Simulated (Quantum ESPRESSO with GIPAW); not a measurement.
# 17O and 51V NMR of Ba3V2O8 (Gurimite), calculated, part 2 of 2

Wanted: NMR shieldings for each site of Ba3V2O8 (Gurimite).

Quantum ESPRESSO with GIPAW; PBEsol.

So far. Step 2 (The SCF step): It converged in 40 cycles to an estimated accuracy of 3e-11 Ry, on 13 irreducible k-points.

## (3) Magnetic response (continued)

Level of this step: DFT, PBEsol, plane-wave PAW (pslibrary 1.0.0 recipes), scalar-relativistic, GIPAW shieldings (Quantum ESPRESSO with GIPAW).

The f-sum rule is met to 0.0067 of 109.1 (0.006 %). Converged shieldings require that this miss be small, but a small miss does not prove them. gipaw.x warns that with these symmetry operations the susceptibility and the shape term are unreliable; the other terms are not touched. This build smooths some augmentation functions of the files as it reads them, which, it says, moves results; by how much was not measured here.

From the symmetric part of each tensor, with principal values σ11 ≤ σ22 ≤ σ33: σ_iso is their mean, the span is σ33 − σ11 and the skew 3(σ_iso − σ22)/span. (gipaw.x prints an anisotropy in another convention.)

```
 site  atom no.  atoms in cell  σ_iso (ppm)  span (ppm)   skew
Ba(1)         1              2         5207         500   1.00
Ba(2)         3              1         5434         197  -1.00
    V         4              2        -1394          22  -1.00
 O(1)         6              6       -361.0       515.7   0.71
 O(2)        12              2       -404.7       604.1   1.00
```

The macroscopic shape term is switched off. For a spherical sample the valence susceptibility of this run would add about 7 ppm to every site, a rough estimate, since the susceptibility converges slowly and lacks part of the PAW terms, above all in hexagonal and trigonal cells. Differences within the crystal don't depend on it, but shieldings of different compounds can't be compared to better than a few ppm without it.

An axis of order three or more runs through Ba(1), Ba(2), V and O(2), so two principal values coincide and the skew is ±1. In this run the largest span is that of O(2) (site symmetry 3m), with principal values -606.1, -606.1 and -2.0 ppm. On O(1) the most shielded direction lies along its short bond to V: a field along the bond can't mix the bonding orbital with those across it, so the paramagnetic term is smallest there. On O(2) the most shielded direction lies along its short bond to V: a field along the bond can't mix the bonding orbital with those across it, so the paramagnetic term is smallest there.

How the isotropic values are made up (ppm). The core part is that of the free atom's core; bare is the current of the smooth valence states; the last two are what the PAW spheres add to the diamagnetic and the paramagnetic current:

```
 site    core    bare  reconstruction, dia  reconstruction, para
Ba(1)  6128.2   105.5                -38.4                -988.1
Ba(2)  6128.2   110.3                -38.3                -766.3
    V  1480.7  -356.9                 20.2               -2538.4
 O(1)   270.5  -111.6                 17.1                -537.0
 O(2)   270.5  -124.3                 17.0                -568.0
```

17O, 51V and 137Ba also have a quadrupolar coupling here. It is not given: on PAW files the efg job of this gipaw.x leaves out the augmentation charge of neighbouring atoms and can miss by tens of per cent.

## (4) From shieldings to shifts

Covalently bonded atoms count as neighbours within 1.18 times the sum of their radii. Otherwise a cation's neighbours lie within 1.2 times its shortest bond (1.3 for large cations, each anion's radius taken off where they differ), and an anion's are the cations that count it.

```
 site  atom no.  atoms in cell                     surroundings     bonds (Å)  σ_iso (ppm)
Ba(1)         1              2                            BaO10  2.60 to 2.94         5207
Ba(2)         3              1                            BaO12  2.75 to 3.33         5434
    V         4              2                              VO4  1.70 to 1.72        -1394
 O(1)         6              6  non-bridging on V; 5 neighbours  1.72 to 2.94       -361.0
 O(2)        12              2  non-bridging on V; 5 neighbours  1.70 to 3.33       -404.7
```

By surroundings the Ba shieldings are 10-coordinate: 5207; 12-coordinate: 5434 ppm. The 2 O sites spread over 43.7 ppm in shielding, from O(2) (least shielded) to O(1).

## (5) Results

| Quantity | Value |
| --- | --- |
| 17O shielding without shape term | -404.7, -361.0 ppm |
| 51V shielding without shape term | -1394 ppm |
| 137Ba shielding without shape term | 5207, 5434 ppm |

17O has 2 sites, in the ratio 1:3: O(2) (non-bridging on V; 5 neighbours) at a shielding of -404.7 and O(1) (non-bridging on V; 5 neighbours) at a shielding of -361.0 ppm, shape term left out. A shift needs a reference, δ = σ_ref − σ, fixed on measured compounds; for 17O of this kind at this level too few were at hand, or they scattered too widely about a line, so none is given. No sound run at another cutoff or mesh is at hand, so convergence rests on the f-sum rule and on experience with these files. Spin-orbit coupling is missing, which matters for Ba. The scalar-relativistic files are used with non-relativistic response operators, which weighs most on the heavy atoms' own shieldings. This build of gipaw.x prints that it is not audited and that its numbers are no references by themselves. It also reports spline_ps as false although the input sets it; why was not traced.

Measured cost of the runs behind these results (PBEsol, Ba3V2O8, 13 atoms, k-mesh 4×4×4, cutoff 55 Ry), all on 4 MPI ranks of Arm Neoverse V1, shared host:

| program | run | wall time |
| --- | --- | --- |
| Quantum ESPRESSO's pw.x | SCF | 8.9 min |
| Quantum ESPRESSO's gipaw.x | NMR shieldings | 58 min |

Each time is that of one step. Some steps read the files of earlier runs, which need not all be listed here.

[Banner, clock, file and message-heading lines were taken out of the pw.x and gipaw.x logs.]

[Logs are printed without paths, hosts, clocks, repeated set-up lines and the standing remarks that a program may print on its own settings, such as how far it seeks lower states.]

[Hosts, paths, dates, database ids (printed as entryN), source tags and the programs' standing remarks are cut or masked in the printed files.]

[Where no reference line passes its bar on scatter, no shift is given, so a measured shift of this compound may stand uncompared.]

[This study's Quantum ESPRESSO runs used a patched development version (8.0dev).]
